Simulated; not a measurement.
# Bands, cutoff and cost in G0W0 for CaTiO3 (Perovskite)

How do accuracy and time trade against each other in G0W0 on CaTiO3 (Perovskite)?

Calculated with an electronic-structure code; G0W0 on LDA, plane waves, PAW.

This is a report of a sequence of runs, with most program output left out.

### Step 1. The structure

It takes space group Pnma (No. 62, orthorhombic). Conventional cell: a = 5.440 Å, b = 7.639 Å, c = 5.380 Å, α = 90.00°, β = 90.00°, γ = 90.00°. Nearest to Ca lie 10 O at 2.36 to 3.05 Å. Nearest to Ti lie 6 O at 1.95 to 1.96 Å. Nearest to O lie 2 Ti at 1.95 Å and 4 Ca at 2.36 to 3.05 Å. Nearest to O lie 2 Ti at 1.96 Å and 3 Ca at 2.38 to 2.66 Å. Farther neighbours and most contacts between anions are not listed.

The cell and positions come from the Crystallography Open Database and are kept as given unless a step says otherwise. The default PAW set here is soft_2. Its files were made with PBE.

### Step 2. 153 empty bands, screening to 45 eV

G0W0 replaces the xc potential by the self-energy, built once from these orbitals. Only a window of levels is corrected, while the sums run over the empty bands that the input names.

File input.yaml:

```yaml
crystal:
  lattice:
    - [5.44, 0.0, 0.0]
    - [0.0, 7.639, 0.0]
    - [0.0, 0.0, 5.38]
  atoms:
    - { symbol: Ca, position: [0.0356, 0.25, 0.00648] }
    - { symbol: Ca, position: [0.9644, 0.75, 0.99352] }
    - { symbol: Ca, position: [0.4644, 0.75, 0.50648] }
    - { symbol: Ca, position: [0.5356, 0.25, 0.49352] }
    - { symbol: Ti, position: [0.5, 0.0, 0.0] }
    - { symbol: Ti, position: [0.5, 0.5, 0.0] }
    - { symbol: Ti, position: [0.0, 0.0, 0.5] }
    - { symbol: Ti, position: [0.0, 0.5, 0.5] }
    - { symbol: O, position: [0.9839, 0.25, 0.5711] }
    - { symbol: O, position: [0.0161, 0.75, 0.4289] }
    - { symbol: O, position: [0.5161, 0.75, 0.0711] }
    - { symbol: O, position: [0.4839, 0.25, 0.9289] }
    - { symbol: O, position: [0.2888, 0.0373, 0.2897] }
    - { symbol: O, position: [0.7112, 0.5373, 0.7103] }
    - { symbol: O, position: [0.2112, 0.9627, 0.7897] }
    - { symbol: O, position: [0.7888, 0.4627, 0.2103] }
    - { symbol: O, position: [0.7112, 0.9627, 0.7103] }
    - { symbol: O, position: [0.2888, 0.4627, 0.2897] }
    - { symbol: O, position: [0.7888, 0.0373, 0.2103] }
    - { symbol: O, position: [0.2112, 0.5373, 0.7897] }
kpoints:
  mp_grid: { grid: [4, 2, 4] }
hamiltonian:
  xc: lda
scf:
  occupations: { method: fixed }
gw:
  n_empty_bands: 153
  ecut_chi: 45
  qp_bands: [v4, c4]
  qp_kpoints: band_edges
  screening: { model: contour_deformation }
```

Command:

```sh
$ dft run input.yaml --threads 8 --pin off --max-ram 55296MiB --backend cuda --events-out ev --progress --plain --runs-dir out --devices 1 --max-vram 24GiB
```

The job ended after 12 s (1 × NVIDIA H100 80GB HBM3 with 8 threads of AMD EPYC 7R13 (Zen 3), shared host; peak memory 1.6 GiB).

Numbers from this step:

```
bands summed                                 : 233
RPA ε∞ on this mesh (eigenvalues)            : 6.331, 6.447, 6.593
plane waves in the screening matrix          : 145
q-points in the mesh                         : 32
G0W0 gap on the mesh                         : 4.274 eV
k of the valence top                         : 0, 0, 0
k of the conduction bottom                   : 0, 0, 0
starting gap on the mesh                     : 2.334 eV
Z at the valence top                         : 0.7389
Z at the conduction bottom                   : 0.7437
least direct G0W0 gap on the computed points : 4.274 eV
```

The gap on the mesh goes from 2.33 eV to 4.27 eV, a correction of +1.94 eV. The program marks an edge row as in doubt. Between the two edge states, bare exchange in place of the xc potential would open the gap by 12.59 eV, and correlation takes back 10.66 eV.

### Step 3. 433 empty bands, screening to 90 eV

Another rung: the empty bands reach about as high as the screening cutoff, so the two stay in balance.

Edit input.yaml of step 2 so:

```diff
@@ -33,4 +33,4 @@
 gw:
-  n_empty_bands: 153
-  ecut_chi: 45
+  n_empty_bands: 433
+  ecut_chi: 90
   qp_bands: [v4, c4]
```

It took 20 s on 1 × NVIDIA H100 80GB HBM3 with 8 threads; peak memory 2.5 GiB; 48 s of CPU time.

Numbers from this step:

- bands summed: 513
- RPA ε∞ on this mesh (eigenvalues): 6.289, 6.400, 6.546
- plane waves in the screening matrix: 427
- q-points in the mesh: 32
- G0W0 gap on the mesh: 4.039 eV
- k of the valence top: 0, 0, 0
- k of the conduction bottom: 0, 0, 0
- starting gap on the mesh: 2.334 eV
- Z at the valence top: 0.7308
- Z at the conduction bottom: 0.7371
- least direct G0W0 gap on the computed points: 4.039 eV

Against the run with 4×2×4 mesh, 153 empty bands, screening to 45 eV, the gap moves by −0.23 eV.

### Step 4. 932 empty bands, screening to 150 eV

Edit input.yaml of step 3 so:

```diff
@@ -33,4 +33,4 @@
 gw:
-  n_empty_bands: 433
-  ecut_chi: 90
+  n_empty_bands: 932
+  ecut_chi: 150.0
   qp_bands: [v4, c4]
```

Elapsed: 51 s, on 1 × NVIDIA H100 80GB HBM3 with 8 threads; peak memory 5.1 GiB.

This step gave:

* bands summed: 1012
* RPA ε∞ on this mesh (eigenvalues): 6.215, 6.327, 6.471
* plane waves in the screening matrix: 923
* G0W0 gap on the mesh: 4.057 eV
* k of the valence top: 0, 0, 0
* k of the conduction bottom: 0, 0, 0
* starting gap on the mesh: 2.334 eV
* least direct G0W0 gap on the computed points: 4.057 eV

Against the run with 4×2×4 mesh, 433 empty bands, screening to 90 eV, the gap moves by +0.018 eV.

### Step 5. Changing the k mesh: 2×2×2 mesh, 433 empty bands, screening to 90 eV

A second mesh at equal bands and cutoff isolates the sampling error. Bands and cutoff differ from the step before, so it is read against an earlier run that matches them.

Edit input.yaml of step 4 so:

```diff
@@ -27,3 +27,3 @@
 kpoints:
-  mp_grid: { grid: [4, 2, 4] }
+  mp_grid: { grid: [2, 2, 2] }
 hamiltonian:
@@ -33,4 +33,4 @@
 gw:
-  n_empty_bands: 932
-  ecut_chi: 150.0
+  n_empty_bands: 433
+  ecut_chi: 90
   qp_bands: [v4, c4]
```

Run time: 5.6 s. Hardware: 1 × NVIDIA H100 80GB HBM3 with 8 threads; peak memory 1.8 GiB.

This step gave:

* bands summed: 513
* RPA ε∞ on this mesh (eigenvalues): 6.751, 7.209, 7.638
* plane waves in the screening matrix: 427
* G0W0 gap on the mesh: 3.974 eV
* k of the valence top: 0, 0, 0
* k of the conduction bottom: 0, 0, 0
* starting gap on the mesh: 2.295 eV
* least direct G0W0 gap on the computed points: 3.974 eV

Against the run with 4×2×4 mesh, 433 empty bands, screening to 90 eV, the gap moves by −0.07 eV, while the start moved by −0.04 eV.

### Step 6. Changing the frequency model: 4×2×4 mesh, 433 empty bands, screening to 90 eV, plasmon pole

A plasmon pole stands in for the full frequency dependence of the screening; this run shows what that costs in accuracy.

Edit input.yaml of step 5 so:

```diff
@@ -27,3 +27,3 @@
 kpoints:
-  mp_grid: { grid: [2, 2, 2] }
+  mp_grid: { grid: [4, 2, 4] }
 hamiltonian:
@@ -37,2 +37,2 @@
   qp_kpoints: band_edges
-  screening: { model: contour_deformation }
+  screening: { model: godby_needs }
```

Run time: 38 s. Hardware: 1 × NVIDIA H100 80GB HBM3 with 8 threads; peak memory 3.1 GiB; 2.7 min of CPU time.

This step gave:

* bands summed: 513
* plasmon-pole fit frequency: 31.41 eV
* RPA ε∞ on this mesh (eigenvalues): 6.289, 6.400, 6.546
* plane waves in the screening matrix: 427
* G0W0 gap on the mesh: 4.092 eV
* k of the valence top: 0, 0, 0
* k of the conduction bottom: 0, 0, 0
* starting gap on the mesh: 2.334 eV
* least direct G0W0 gap on the computed points: 4.092 eV

Against the run with 4×2×4 mesh, 433 empty bands, screening to 90 eV, the gap moves by +0.05 eV.

### Step 7. Changing the files: 4×2×4 mesh, 433 empty bands, screening to 90 eV, hard PAW files

Other atomic data (hard PAW) test the pseudisation: the cutoff goes from 420 to 930 eV, with the same valence electrons.

Edit input.yaml of step 6 so:

```diff
@@ -30,2 +30,3 @@
   xc: lda
+  pseudopotentials: { kind: paw, source: dft }
 scf:
@@ -37,2 +38,2 @@
   qp_kpoints: band_edges
-  screening: { model: godby_needs }
+  screening: { model: contour_deformation }
```

Wall time 55 s (1 × NVIDIA H100 80GB HBM3 with 8 threads); peak memory 4.3 GiB.

This step gave:

| Item | Value |
| --- | --- |
| bands summed | 513 |
| RPA ε∞ on this mesh (eigenvalues) | 6.293, 6.404, 6.551 |
| plane waves in the screening matrix | 427 |
| G0W0 gap on the mesh | 4.036 eV |
| k of the valence top | 0, 0, 0 |
| k of the conduction bottom | 0, 0, 0 |
| starting gap on the mesh | 2.332 eV |
| least direct G0W0 gap on the computed points | 4.036 eV |

Against the run with 4×2×4 mesh, 433 empty bands, screening to 90 eV, the gap moves by −0.004 eV.

### Step 8. Convergence and cost

Times are wall times on 1 × NVIDIA H100 80GB HBM3 with 8 threads of AMD EPYC 7R13 (Zen 3), shared host, good to a factor of about two.

```
 mesh        files            frequency  bands summed  cutoff (eV)  start (eV)  G0W0 (eV)   time  host memory (GiB)
4×2×4  default PAW  contour deformation           233           45       2.334      4.274   12 s                1.6
4×2×4  default PAW  contour deformation           513           90       2.334      4.039   20 s                2.5
4×2×4  default PAW  contour deformation          1012          150       2.334      4.057   51 s                5.1
2×2×2  default PAW  contour deformation           513           90       2.295      3.974  5.6 s                1.8
4×2×4  default PAW         plasmon pole           513           90       2.334      4.092   38 s                3.1
4×2×4     hard PAW  contour deformation           513           90       2.332      4.036   55 s                4.3
```

The parts of the quasiparticle energy at the two band edges (eV; QP = start + Σx + Σc − Vxc):

```
       run               edge  start      Σx     Σc     Vxc     Z     QP
 233 bands        valence top   8.67  -26.20   4.84  -21.57  0.74   8.88
 233 bands  conduction bottom  11.01  -13.23  -5.82  -21.20  0.74  13.16
 513 bands        valence top   8.67  -26.20   4.62  -21.57  0.73   8.66
 513 bands  conduction bottom  11.01  -13.23  -6.28  -21.20  0.74  12.70
1012 bands        valence top   8.67  -26.20   4.34  -21.57  0.73   8.38
1012 bands  conduction bottom  11.01  -13.23  -6.54  -21.20  0.73  12.44
```

### Step 9. What came out

```json
{"233 bands, 45 eV": "4.274 eV", "513 bands, 90 eV": "4.039 eV", "1012 bands, 150 eV": "4.057 eV", "mesh and start": "4×2×4, LDA"}
```

From 233 to 1012 bands the gap moves by −0.22 eV while the time grows 4.4-fold. Σc changes by −0.50 eV at the valence top and −0.72 eV at the conduction bottom, so the levels themselves move more than the gap between them. The gap turns back along the series, so no limit is drawn from it. On the 2×2×2 mesh in place of 4×2×4 the gap differs by −0.07 eV, of which −0.04 eV is already in the start. The plasmon-pole model gives +0.05 eV against contour deformation, 3 % of the correction, and saved no time in this program. Hard PAW files move the gap by −0.004 eV at equal bands and cutoff, −0.002 eV of it in the start. The 4×2×4 mesh is coarse for this cell (its supercell is 15 Å along the shortest edge). The RPA ε∞ on it, from the LDA start, is 6.22, 6.33 and 6.47; such meshes misread the long-range screening, most where the gap is narrow.

[Paths, hosts, dates, memory and timing lines, banners, echoed tables and standing remarks are left out of the program output.]

[Logs are printed without paths, hosts, clocks, repeated set-up lines and the standing remarks that a program may print on its own settings, such as how far it seeks lower states.]

[Runs of the session that timed out or met a known fault of the program may be left out.]

[Cells called generated may have been cut or substituted from an entry of the Crystallography Open Database or the Materials Project.]

[Hosts, paths, dates, database ids (printed as entryN), source tags and the programs' standing remarks are cut or masked in the printed files.]
